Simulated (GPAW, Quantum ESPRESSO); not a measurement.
Consider HfPbO3 (Pm-3m).

```cif
data_structure
_symmetry_space_group_name_H-M 'P 1'
_symmetry_Int_Tables_number 1
_cell_length_a 4.1555
_cell_length_b 4.1555
_cell_length_c 4.1555
_cell_angle_alpha 90.000
_cell_angle_beta 90.000
_cell_angle_gamma 90.000
_cell_volume 71.76
loop_
_atom_site_label
_atom_site_type_symbol
_atom_site_fract_x
_atom_site_fract_y
_atom_site_fract_z
_atom_site_occupancy
Pb1 Pb 0.00000 0.00000 0.00000 1
Hf2 Hf 0.50000 0.50000 0.50000 1
O3 O 0.50000 0.50000 0.00000 1
O4 O 0.50000 0.00000 0.50000 1
O5 O 0.00000 0.50000 0.50000 1
```

Absorber: atom 3, with 2 Hf at 2.08 Å (linear, site symmetry 4/mmm). Method: Quantum ESPRESSO XSpectra, LDA, full core hole (charged cell), 10-atom cell with 5.9 Å between holes, 6×6×6 k points, dipole transitions, Lorentzian half width 0.3 eV up to 4 eV, rising linearly to 2.5 eV at 25 eV (counted from xe0, 1.0 eV below the zero used here), without spin-orbit coupling.

Question: What does the O K edge look like?

Main maxima up to 24 eV above the zero (height): 1.8 eV (1.84), 3.5 eV (0.97), 9.1 eV (1.89) and 16.1 eV (0.96). A K edge sees empty p states; the first features are O p mixed into the empty d states of the Hf neighbours, and the broad ones above probably into the cations' higher empty bands. The total-energy difference plus the lowest empty eigenvalue puts the zero at 533.51 eV. One term is added: -8.83 eV, since the hole is spin-paired here and a spin-polarised one costs that much less in the free atom (computed apart). The photon energy is then 524.68 eV. The functional and the charged cell's background leave an error in such absolute values: in the free atom LDA prices this hole 4.1 eV below PBE (computed apart), and PBE is itself good to a few eV.

The O K spectrum (energy from the lowest empty level; intensity scaled to a mean of 1 over the first 20 eV; the points at xe0, where the cut of filled states can leave a spike, are interpolated):

| E (eV) | intensity |
| --- | --- |
| -2.00 | 0.04 |
| -1.25 | 0.06 |
| -0.50 | 0.11 |
| 0.25 | 0.30 |
| 1.00 | 1.19 |
| 1.75 | 1.81 |
| 2.50 | 1.21 |
| 3.25 | 0.92 |
| 4.00 | 0.92 |
| 4.75 | 0.77 |
| 5.50 | 0.52 |
| 6.25 | 0.64 |
| 7.00 | 0.95 |
| 7.75 | 1.26 |
| 8.50 | 1.66 |
| 9.25 | 1.88 |
| 10.00 | 1.56 |
| 10.75 | 1.25 |
| 11.50 | 1.05 |
| 12.25 | 0.91 |
| 13.00 | 0.81 |
| 13.75 | 0.79 |
| 14.50 | 0.83 |
| 15.25 | 0.91 |
| 16.00 | 0.96 |
| 16.75 | 0.93 |
| 17.50 | 0.84 |
| 18.25 | 0.74 |
| 19.00 | 0.65 |
| 19.75 | 0.59 |
| 20.50 | 0.55 |
| 21.25 | 0.53 |
| 22.00 | 0.53 |
| 22.75 | 0.54 |
| 23.50 | 0.57 |
| 24.25 | 0.60 |
| 25.00 | 0.63 |
| 25.75 | 0.66 |
| 26.50 | 0.70 |
| 27.25 | 0.74 |
| 28.00 | 0.79 |
| 28.75 | 0.85 |
| 29.50 | 0.90 |
| 30.25 | 0.93 |
| 31.00 | 0.94 |
| 31.75 | 0.92 |

The holes are only 5.9 Å apart, so the shape is probably not converged with cell size; no larger cell was run here. The structure is a computed Materials Project entry and may be a hypothetical form.

What the underlying runs cost (LDA, HfPbO3, cutoff 50 Ry), on shared hosts:

| program | run | atoms | k-mesh | core hole | hardware | wall time |
| --- | --- | --- | --- | --- | --- | --- |
| Quantum ESPRESSO's pw.x | SCF | 5 | 7×7×7 | – | 4 MPI ranks of Arm Neoverse V1 | 26 s |
| Quantum ESPRESSO's pw.x | SCF | 10 | 4×4×4 | FCH | 4 MPI ranks of Arm Neoverse V1 | 67 s |
| Quantum ESPRESSO's xspectra.x | a stored spectrum broadened anew | 10 | 6×6×6 | FCH | 1 thread of Arm Neoverse V1 | 5.6 s |

Each time is that of one step. Some steps read the files of earlier runs, which need not all be listed here.

[Banner, clock and machine lines of the logs are left out without a mark of their own.]

[Logs are printed without paths, hosts, clocks, repeated set-up lines and the standing remarks that a program may print on its own settings, such as how far it seeks lower states.]

[Hosts, paths, dates, database ids (printed as entryN), source tags and the programs' standing remarks are cut or masked in the printed files.]

[Lists of maxima count a maximum above −3 eV only where it reaches 4 % of the highest in the window and stands out from its surroundings by 2 % of it (1.5 % where it reaches 55 %); shoulders and weaker maxima are passed over, and of the rest the first, up to two pre-edge ones and the few strongest are named.]

[This study's Quantum ESPRESSO runs used version 7.5.]
